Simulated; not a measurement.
**V_Mg in MgS (F-43m), charge −2**

One charge state (−2) of a vacancy in MgS (F-43m), run in a cell of 32 host atoms with 1 Mg taken out.

Main program and level: unnamed code; plane-wave PAW DFT, PBEsol; relaxation of all atoms of a supercell at fixed charge in a uniform background.

### 1. The structure

The cell holds 31 atoms: 15 Mg and 16 S. Cell: a = 9.789 Å, b = 9.789 Å, c = 9.789 Å, α = 109.5°, β = 109.5°, γ = 109.5°. It derives from MgS (space group F-43m). Nearest the centre at fractional (0.250, 0.500, 0.250): S22 at 2.45 Å, S17 at 2.45 Å, S26 at 2.45 Å, S23 at 2.45 Å, Mg3 at 4.00 Å, Mg4 at 4.00 Å, Mg6 at 4.00 Å, Mg9 at 4.00 Å. The cell carries charge −2.

Known beforehand: the electronic dielectric constant, 4.14, and the static one, 6.69, from a response run on this crystal (DFPT, PBEsol) at that run's own cell.

The cell's shortest repeat is 9.8 Å.

### 2. Relaxation, PBEsol

Each atom starts 0.05 Å or so off its site in a random direction: a symmetric start keeps its symmetry, and would miss off-centre moves and Jahn–Teller distortions. Forces are taken at one point at (¼, ¼, ¼). The cell holds 2 electrons more than the neutral one, with a uniform background that keeps it neutral on the whole.

qm2.relax/input.yaml reads:

```yaml
crystal:
  lattice:
    - [-5.6515324, 5.6515324, -5.6515324]
    - [5.6515324, 5.6515324, 5.6515324]
    - [5.6515324, -5.6515324, -5.6515324]
  atoms:
    - { symbol: Mg, position: [0.0, 0.0, 0.0] }
    - { symbol: Mg, position: [0.0, 0.25, 0.75] }
    - { symbol: Mg, position: [0.0, 0.5, 0.5] }
    - { symbol: Mg, position: [0.0, 0.75, 0.25] }
    - { symbol: Mg, position: [0.25, 0.0, 0.75] }
    - { symbol: Mg, position: [0.25, 0.25, 0.5] }
    - { symbol: Mg, position: [0.25, 0.5, 0.25] }
    - { symbol: Mg, position: [0.25, 0.75, 0.0] }
    - { symbol: Mg, position: [0.5, 0.0, 0.5] }
    - { symbol: Mg, position: [0.5, 0.25, 0.25] }
    - { symbol: Mg, position: [0.5, 0.5, 0.0] }
    - { symbol: Mg, position: [0.5, 0.75, 0.75] }
    - { symbol: Mg, position: [0.75, 0.0, 0.25] }
    - { symbol: Mg, position: [0.75, 0.25, 0.0] }
    - { symbol: Mg, position: [0.75, 0.5, 0.75] }
    - { symbol: Mg, position: [0.75, 0.75, 0.5] }
    - { symbol: S, position: [0.0, 0.0, 0.25] }
    - { symbol: S, position: [0.0, 0.25, 0.0] }
    - { symbol: S, position: [0.0, 0.5, 0.75] }
    - { symbol: S, position: [0.0, 0.75, 0.5] }
    - { symbol: S, position: [0.25, 0.0, 0.0] }
    - { symbol: S, position: [0.25, 0.25, 0.75] }
    - { symbol: S, position: [0.25, 0.5, 0.5] }
    - { symbol: S, position: [0.25, 0.75, 0.25] }
    - { symbol: S, position: [0.5, 0.0, 0.75] }
    - { symbol: S, position: [0.5, 0.25, 0.5] }
    - { symbol: S, position: [0.5, 0.5, 0.25] }
    - { symbol: S, position: [0.5, 0.75, 0.0] }
    - { symbol: S, position: [0.75, 0.0, 0.5] }
    - { symbol: S, position: [0.75, 0.25, 0.25] }
    - { symbol: S, position: [0.75, 0.5, 0.0] }
    - { symbol: S, position: [0.75, 0.75, 0.75] }
  supercell: [1, 1, 1]
  defects: [{ vacancy: 6 }]
total_charge: -2
basis:
  ecutwfc: 420
  xc_grid: 2
hamiltonian:
  xc: pbesol
kpoints:
  mp_grid: { grid: [1, 1, 1], shift: [0.25, 0.25, 0.25] }
scf:
  occupations: { method: fixed }
  max_iter: 100
output:
  forces: true
  charged_corrections:
    epsilon: 4.14
    static_epsilon: 6.69
    defect_position: [0.25, 0.5, 0.25]
relax:
  f_tol: 0.02
  max_steps: 60
  random_displacement: { amplitude: 0.05, seed: 6191 }
checkpoint:
  write: "../qm2.relax.run"
  compress: false
  write_wavefunctions: true
  write_every: 100000
```

On the command line:

```console
$ dft run input.yaml --threads 4 --pin off --max-ram 9420MiB --backend cpu --events-out ev --progress --plain --runs-dir out
```

Numbers of over 12 decimals in the logs are rounded to 6 here.

What it wrote:

```text
[... repeated set-up lines and file paths are left out, and long positions are rounded to six places ...]
Engine: dft, x86_64-unknown-linux-gnu
Pseudopotentials: kind: paw
Pseudopotential: Mg, paw, valence charge 10, recommended cutoff 420 eV (normal), Mg.paw
Pseudopotential: S, paw, valence charge 6, recommended cutoff 420 eV (normal), S.paw
Functional definition: PBEsol
  exchange = pbesol_x
  correlation = pbesol_c
Crystal: 31 atoms, lattice volume = 722.036 Å³
Basis set: ecut = 420 eV, 14171 PW (Γ), exchange–correlation on 144×144×144 points (8 copies of the dense FFT grid, shifted against one another)
Bands: 155, of which v1, the nominal top of the filled ones, is band 124 counted from 1 (123 counted from 0)
Symmetry: 1 space group operations
k-points: 1
Non-local potential: Mg, projectors of the file, l = 0: 3, l = 1: 2, l = 2: 1
Non-local potential: S, projectors of the file, l = 0: 2, l = 1: 2, l = 2: 2
PAW form: soft (Blöchl's): semilocal exchange-correlation on the pseudo side does not see the compensation charge
PAW frozen core: Mg, regenerated for the run's functional, and the local potential with it (the file was generated under x = pbe(κ = 0.804, μ = 0.219515), c = pbe(β = 0.066725))
PAW frozen core: S, regenerated for the run's functional, and the local potential with it (the file was generated under x = pbe(κ = 0.804, μ = 0.219515), c = pbe(β = 0.066725))
PAW one-centre angular grid: Mg, 110 points (default); XC on 64 Gauss nodes
PAW one-centre angular grid: S, 110 points (default); XC on 64 Gauss nodes
Initial density: superposition of atomic densities (neutral atoms scaled as one to the charged cell's electrons: chi_scale 0, normalization atom), corrected by the library's trained network
Initial wavefunctions: pseudopotential atomic-orbital guess
Functional: x = pbesol(κ = 0.804, μ = 0.123457), c = pbesol(β = 0.046)
SCF iter   1: F=—  HF=-42871.454544 eV  |F-HF|=—  |Δ(HF+E_count)|=         —  Δρ=1.72e-2  dr2=2.08e0  ethr=1.77e-3  ⟨swp⟩=5.0  Hψ=461  notcnv=0  defer=19
preconditioner: auto → Resta (q_TF=auto, 2.283 Å⁻¹)  ε∞=3.6  [insulator: Δε(μ)=4.286 eV  Ē_g=9.643 eV  n_scr=140 (ndim 8)  ℏωp=15.6 eV  f_vac=0.025  ε∞_Penn≈3.6]
SCF iter   2: F=—  HF=-42870.672695 eV  |F-HF|=—  |Δ(HF+E_count)|=   7.82e-1  Δρ=7.42e-3  dr2=4.76e-1  ethr=8.40e-4  ⟨swp⟩=3.0  Hψ=283  notcnv=0  defer=24
SCF iter   3: F=—  HF=-42870.472195 eV  |F-HF|=—  |Δ(HF+E_count)|=   2.01e-1  Δρ=1.58e-3  dr2=3.73e-2  ethr=1.92e-4  ⟨swp⟩=3.0  Hψ=267  notcnv=0  defer=28
SCF iter   4: F=—  HF=-42870.460827 eV  |F-HF|=—  |Δ(HF+E_count)|=   1.14e-2  Δρ=3.93e-4  dr2=1.50e-3  ethr=1.50e-5  ⟨swp⟩=3.0  Hψ=221  notcnv=0  defer=29
SCF iter   5: F=—  HF=-42870.461709 eV  |F-HF|=—  |Δ(HF+E_count)|=   8.82e-4  Δρ=1.23e-4  dr2=1.19e-4  ethr=6.06e-7  ⟨swp⟩=2.0  Hψ=188  notcnv=0  defer=29
SCF iter   6: F=-42870.461786 eV  HF=-42870.461780 eV  |F-HF|=5.62e-6  |Δ(HF+E_count)|=   7.14e-5  Δρ=2.90e-5  dr2=5.59e-6  ethr=4.03e-9  ⟨swp⟩=3.0  Hψ=592  notcnv=0
SCF 1 converged in 6 iterations: F = -42870.461786 eV  dr2 = 5.59e-6
  greatest PAW one-centre occupation: 1.000 electrons in one spin orbital (limit 2), on the Mg atom at site 14 (counted from 0), in its partial waves of l = 0
relax step   1: F+E_penalty+E_count = -42870.46178604 eV  Δ(F+E_penalty+E_count) = +0.000e0 eV  max|allowed force component| = 7.537e-1 eV/Å  Δτ_max = 0.0000 Å  (6 SCF iters, dr2 threshold 1.00e-5 eV, accepted)
[... the SCF cycles and remarks between the steps are left out from here to the last step ...]
relax step   2: F+E_penalty+E_count = -42870.93721434 eV  Δ(F+E_penalty+E_count) = -4.754e-1 eV  max|allowed force component| = 2.334e-1 eV/Å  Δτ_max = 0.0775 Å  (5 SCF iters, dr2 threshold 3.55e-5 eV, accepted)
relax step   3: F+E_penalty+E_count = -42870.99594968 eV  Δ(F+E_penalty+E_count) = -5.874e-2 eV  max|allowed force component| = 8.372e-3 eV/Å  Δτ_max = 0.0461 Å  (5 SCF iters, dr2 threshold 3.41e-6 eV, accepted)
iter 1 solved again at ethr=3.64e-10 eV; its pass at ethr=3.10e-3 eV (dr2=9.03e-7 eV) is discarded
SCF iter   1: F=—  HF=-42870.995886 eV  |F-HF|=—  |Δ(HF+E_count)|=         —  Δρ=8.76e-6  dr2=9.03e-7  ethr=3.64e-10  ⟨swp⟩=1.0  Hψ=379  notcnv=0  defer=15
SCF iter   2: F=—  HF=-42870.995950 eV  |F-HF|=—  |Δ(HF+E_count)|=   6.33e-5  Δρ=4.68e-6  dr2=3.00e-7  ethr=3.64e-10  ⟨swp⟩=2.0  Hψ=170  notcnv=0  defer=15
SCF iter   3: F=-42870.995950 eV  HF=-42870.995950 eV  |F-HF|=1.87e-8  |Δ(HF+E_count)|=   1.49e-7  Δρ=1.48e-6  dr2=3.67e-8  ethr=4.03e-11  ⟨swp⟩=4.0  Hψ=458  notcnv=0
SCF 4 converged in 3 iterations: F = -42870.995950 eV  dr2 = 3.67e-8
relax step   4: F+E_penalty+E_count = -42870.99594998 eV  Δ(F+E_penalty+E_count) = -3.069e-7 eV  max|allowed force component| = 8.432e-3 eV/Å  Δτ_max = 0.0000 Å  (3 SCF iters, accepted)
NSCF: frozen V_eff on 1 k-points
the band table was solved once a step of the walk had ended and its energy, with any forces and stress, was formed, with the checks that follow a solve (727 applications of the Hamiltonian). They found nothing against the state; [...]
SCF converged after 3 iterations
Free energy (F): -42870.995950 eV
Harris-Foulkes:  -42870.995950 eV  (|F-HF|=1.87e-8)
Internal energy: -42870.995950 eV  (E = F + TS)
E sigma→0 (E₀):  -42870.995950 eV
Fermi energy:    3.427675 eV
--- Per-component energies (eV) ---
  E_band       = -5608.515926
  E_kinetic    = 2881.054848
  E_local      = -28986.687880  (includes V_loc(G=0)·N_el)
  E_nonlocal   = 1897.929938
  E_hartree    = 10532.911940
  E_xc         = -1994.664301
  E_vxc        = -1990.395107  (∫ρ·V_xc dr)
  E_paw        = -13564.110373  (= ΣΔE_a)
  E_vpaw       = -476.238760  (= ΣTr[D̂ρ^β])
  E_aug_tail   = -0.000033  (compensation charges beyond the density's cutoff)
  E_ewald      = -13639.304213
  E_core_change = 1.874123  (= ΣΔE_core)
  E_smearing   = -0.000000  (= −TS)
  E_closure    = 0.000000  (closes the sum)
  E_deformation_potential = -20.388758  (in the stress; not in F)
  Σ components = -42870.995950   (vs F -42870.995950, Δ=0.00e0)
--- Forces (eV/Å), atoms counted from 1 ---
  atom   1  Mg    -0.00160896     0.00087172    -0.00613126
  atom   2  Mg    -0.00344808     0.00352366     0.00323813
  atom   3  Mg     0.00011826    -0.00036167     0.00606966
  atom   4  Mg     0.00050202    -0.00356904     0.00042250
  atom   5  Mg    -0.00214264    -0.00076883    -0.00245900
  atom   6  Mg    -0.00394681    -0.00000575    -0.00088299
  atom   7  Mg    -0.00451199     0.00072298     0.00351812
  atom   8  Mg     0.00381121     0.00174207    -0.00304357
  atom   9  Mg    -0.00076778    -0.00588498    -0.00307255
  atom  10  Mg     0.00034099     0.00007785     0.00843083
  atom  11  Mg    -0.00270075     0.00776079    -0.00216520
  atom  12  Mg    -0.00042413    -0.00152389    -0.00096135
  atom  13  Mg     0.00665594    -0.00093495     0.00304219
  atom  14  Mg     0.00114806    -0.00028879    -0.00146275
  atom  15  Mg     0.00588117     0.00288757    -0.00089655
  atom  16  S      0.00006073     0.00139098     0.00049144
  atom  17  S     -0.00151373    -0.00074153     0.00113220
  atom  18  S     -0.00139544     0.00102553    -0.00152060
  atom  19  S     -0.00239862    -0.00024224     0.00014671
  atom  20  S      0.00086945     0.00065263    -0.00073944
  atom  21  S      0.00273743    -0.00068961    -0.00203304
  atom  22  S      0.00329189    -0.00166310    -0.00094627
  atom  23  S     -0.00064219     0.00021999    -0.00129103
  atom  24  S     -0.00193205    -0.00034694     0.00021322
  atom  25  S      0.00047263    -0.00032803     0.00062587
  atom  26  S     -0.00106919     0.00282068    -0.00099627
  atom  27  S      0.00165434    -0.00467289     0.00064901
  atom  28  S     -0.00087753    -0.00136163     0.00117882
  atom  29  S      0.00045977     0.00106295     0.00149939
  atom  30  S      0.00219137    -0.00091383    -0.00261023
  atom  31  S     -0.00080571    -0.00045025     0.00053217
  max |Σ_I F_I| component: 2.18e-5 eV/Å
--- Charged-cell corrections in eV (Makov–Payne, q = -2.000 e, ε = 6.690) ---
  F (periodic)     = -42870.995950  (uncorrected; the corrections below are reported, never added to it)
  E_corr1          = +1.386020  (monopole, q²α_M/2εL)
  F Makov-Payne    = -42869.609930  (F + E_corr1; no measured alignment; for a localised charge, not one spread in a band: unchecked)
  no potential alignment in this run, which stands beside a crystal: run the host's input off dft write-host-input, and read the two finished runs by dft place-levels (neither reads a slab, a wire or a sheet, whose cell leaves a vacuum)
--- Band table (eV) ---
  k-point 0: bands = ["-70.8376", "-70.8374", "-70.8374", "-70.6539", [... 147 left out ...] "10.1104", "10.4988", "10.4993", "10.4996"]
--- Relaxed structure (4 steps of the walk, 4 accepted, 0 SCFs on fresh bases) ---
  F+E_penalty+E_count = -42870.99594998 eV   max|allowed force component| = 8.432e-3 eV/Å
  atoms:
    - { symbol: Mg, position: [-0.001004, 0.006735, -0.001301] }
    - { symbol: Mg, position: [-0.000597, 0.249908, 0.756314] }
    - { symbol: Mg, position: [0.006445, 0.499689, 0.498823] }
    - { symbol: Mg, position: [0.006276, 0.749496, 0.248721] }
    - { symbol: Mg, position: [0.249017, -0.000224, 0.748680] }
    - { symbol: Mg, position: [0.249141, 0.256827, 0.498533] }
    - { symbol: Mg, position: [0.249319, 0.749669, 0.006095] }
    - { symbol: Mg, position: [0.492016, -0.007677, 0.491569] }
    - { symbol: Mg, position: [0.498971, 0.256807, 0.248534] }
    - { symbol: Mg, position: [0.499334, 0.499638, 0.005980] }
    - { symbol: Mg, position: [0.491665, 0.742416, 0.741482] }
    - { symbol: Mg, position: [0.749248, -0.000208, 0.248916] }
    - { symbol: Mg, position: [0.756520, 0.249600, -0.001172] }
    - { symbol: Mg, position: [0.749034, 0.499597, 0.748526] }
    - { symbol: Mg, position: [0.741701, 0.742293, 0.491435] }
    - { symbol: S, position: [-0.001585, -0.000950, 0.248726] }
    - { symbol: S, position: [-0.001554, 0.248811, -0.001915] }
    - { symbol: S, position: [-0.001472, 0.499748, 0.748365] }
    - { symbol: S, position: [-0.000776, 0.750302, 0.499433] }
    - { symbol: S, position: [0.249001, -0.000956, -0.002068] }
    - { symbol: S, position: [0.249200, 0.249118, 0.748157] }
    - { symbol: S, position: [0.249104, 0.499606, 0.499459] }
    - { symbol: S, position: [0.249142, 0.750625, 0.248797] }
    - { symbol: S, position: [0.498909, 0.000218, 0.749308] }
    - { symbol: S, position: [0.499793, 0.249708, 0.499242] }
    - { symbol: S, position: [0.499848, 0.499576, 0.248595] }
    - { symbol: S, position: [0.500010, 0.750397, -0.000964] }
    - { symbol: S, position: [0.749838, 0.000271, 0.498793] }
    - { symbol: S, position: [0.748676, 0.249034, 0.248817] }
    - { symbol: S, position: [0.748702, 0.499504, -0.002109] }
    - { symbol: S, position: [0.749405, 0.749420, 0.749155] }
```

The job ended after 17 s (4 threads of Intel Xeon Platinum 8259CL at 2.50GHz (Skylake/Cascade Lake), shared host; peak memory 1 GiB; 58 s of CPU time).

The steps of the relaxation:

| step | energy less that of the first step (eV) | largest force component (eV/Å) |
| --- | --- | --- |
| 1 | 0.0000 | 0.7537 |
| 2 | -0.4754 | 0.2334 |
| 3 | -0.5342 | 0.0084 |
| 4 | -0.5342 | 0.0084 |

The atoms that moved most (Å, from the sites as typed, ahead of the random displacement, the mean shift of all atoms taken out):

| atom | dx | dy | dz | length |
| --- | --- | --- | --- | --- |
| Mg2 | 0.043 | -0.040 | -0.043 | 0.072 |
| Mg13 | -0.041 | 0.041 | -0.042 | 0.072 |
| Mg15 | -0.041 | -0.042 | 0.042 | 0.072 |
| Mg11 | -0.040 | -0.042 | 0.042 | 0.072 |
| Mg7 | 0.041 | -0.040 | -0.042 | 0.071 |
| Mg9 | 0.040 | 0.041 | 0.043 | 0.071 |
| Mg3 | -0.041 | 0.041 | -0.042 | 0.071 |
| Mg6 | 0.039 | 0.042 | 0.042 | 0.071 |

The relaxed structure:

```xyz
31
Lattice="-5.6515 5.6515 -5.6515 5.6515 5.6515 5.6515 5.6515 -5.6515 -5.6515" Properties=species:S:1:pos:R:3 pbc="T T T"
Mg    0.0364    0.0397    0.0511
Mg    5.6901   -2.8653   -2.8586
Mg    5.6067    0.0413   -0.0315
Mg    5.6060    2.8656    2.7947
Mg    2.8226   -2.8251   -5.6398
Mg    2.8609    0.0420   -2.7740
Mg    2.8622    5.6114    2.7933
Mg   -0.0459   -0.0409   -5.6021
Mg    0.0360    2.8667   -2.7732
Mg    0.0355    5.6119   -0.0321
Mg    5.6076    2.7839   -2.7734
Mg   -2.8288    2.8265   -5.6423
Mg   -2.8715    5.6927   -2.8582
Mg    2.8206    2.8264   -5.6400
Mg    2.7807    5.6095   -2.7740
S     1.4093   -1.4200   -1.4021
S     1.4041    1.4082    1.4258
S     7.0621   -1.4134   -1.3967
S     7.0673    1.4134    1.4222
S    -1.4243    1.4135   -1.4010
S     4.2278   -1.4120   -4.2287
S     4.2384    1.4087   -1.4070
S     4.2402    4.2441    1.4281
S     1.4164   -1.4139   -7.0531
S     1.4081    1.4143   -4.2348
S     1.4034    4.2433   -1.4065
S     1.4096    7.0722    1.4205
S    -1.4173    1.4203   -7.0551
S    -1.4175    4.2324   -4.2299
S    -1.4203    7.0662   -1.3964
S     4.2340    4.2368   -4.2338
```

The largest force component ends at 0.0084 eV/Å, within the tolerance of 0.02 eV/Å. The energy fell by 0.53 eV, counted from the randomly displaced start.

Neighbours of the ideal centre at the end:

| atom | distance (Å) |
| --- | --- |
| S22 | 2.446 |
| S26 | 2.452 |
| S23 | 2.460 |
| S17 | 2.462 |
| Mg11 | 3.928 |
| Mg6 | 3.930 |
| Mg15 | 3.930 |
| Mg9 | 3.934 |
| Mg8 | 3.935 |
| Mg3 | 3.935 |
| Mg4 | 3.942 |
| Mg1 | 3.943 |
| Mg10 | 3.943 |
| Mg13 | 3.944 |
| Mg7 | 3.945 |
| Mg2 | 3.946 |

### 3. A series in k-points

qm2.kg/input.yaml reads:

```yaml
crystal:
  checkpoint: "../qm2.relax.run"
  host: checkpoint
total_charge: -2
basis:
  ecutwfc: 420
  xc_grid: 2
hamiltonian:
  xc: pbesol
kpoints:
  mp_grid: { grid: [1, 1, 1] }
scf:
  occupations: { method: fixed }
  max_iter: 100
output:
  forces: true
  charged_corrections:
    epsilon: 4.14
    static_epsilon: 6.69
    defect_position: [0.25, 0.5, 0.25]
  eigenvalues: true
checkpoint:
  read: "../qm2.relax.run"
  write: "../qm2.kg.run"
  compress: false
  write_wavefunctions: false
  write_every: 100000
```

Single points on the same structure, on Intel Xeon Platinum 8259CL at 2.50GHz (Skylake/Cascade Lake), shared host:

| setting | threads | energy less the last (eV) | largest force (eV/Å) | SCF cycles | time | peak memory (GiB) |
| --- | --- | --- | --- | --- | --- | --- |
| 1x1x1 Gamma-centred | 4 | 0.8447 | 0.018 | 6 | 4.2 s | 0.80 |
| 1x1x1 shifted 0.25 0.25 0.25 | 4 | 0.2530 | 0.008 | 2 | 4.6 s | 1.0 |
| 2x2x2 Gamma-centred | 4 | 0.0076 | 0.019 | 6 | 22 s | 2.5 |
| 2x2x2 shifted 0.5 0.5 0.5 | 4 | -0.0056 | 0.020 | 6 | 20 s | 2.2 |
| 3x3x3 Gamma-centred | 4 | 0.0003 | 0.019 | 6 | 58 s | 2.9 |
| 4x4x4 shifted 0.5 0.5 0.5 | 4 | 0.0000 | 0.019 | 6 | 2.5 min | 3.8 |

### 4. Outcome

| Item | Value |
| --- | --- |
| charge | −2 |
| total moment | none, the run has no spin polarisation |
| energy gained in the first finished relaxation of this state as set up | 0.53 eV, from the randomly displaced start |
| largest displacement from the ideal sites | 0.07 Å |
| atoms nearest to the centre | S 2.45, S 2.45, S 2.46, S 2.46, Mg 3.93, Mg 3.93, Mg 3.93, Mg 3.93, Mg 3.94, Mg 3.94, Mg 3.94, Mg 3.94, Mg 3.94, Mg 3.94 Å |

**Reading.** At charge −2 the cell relaxes by 0.53 eV from its start (a figure that depends in part on that start) in its first finished relaxation; after the last one (PBEsol) atoms stand up to 0.07 Å from the ideal sites. The energy fell by 0.534 eV from the randomly displaced start; against the sites as typed, Mg2 ends farthest off, by 0.07 Å, once the mean shift is taken out. The character of the states at the filling edge was not obtained, because no run with that analysis finished for this charge. Keep in mind: one k-point off the zone centre stands for the whole zone; PBEsol makes the gap too small and tends to spread out bound carriers.

[Logs are printed without paths, hosts, clocks, repeated set-up lines and the standing remarks that a program may print on its own settings, such as how far it seeks lower states.]

[Hosts, paths, dates, database ids (printed as entryN), source tags and the programs' standing remarks are cut or masked in the printed files.]

[A defect's name tells the site on which it was built; relaxed atoms can leave that site.]

[For some hosts the program warned that the k-mesh of the response run may be too coarse for force constants and the static dielectric constant; such warnings are not shown here.]
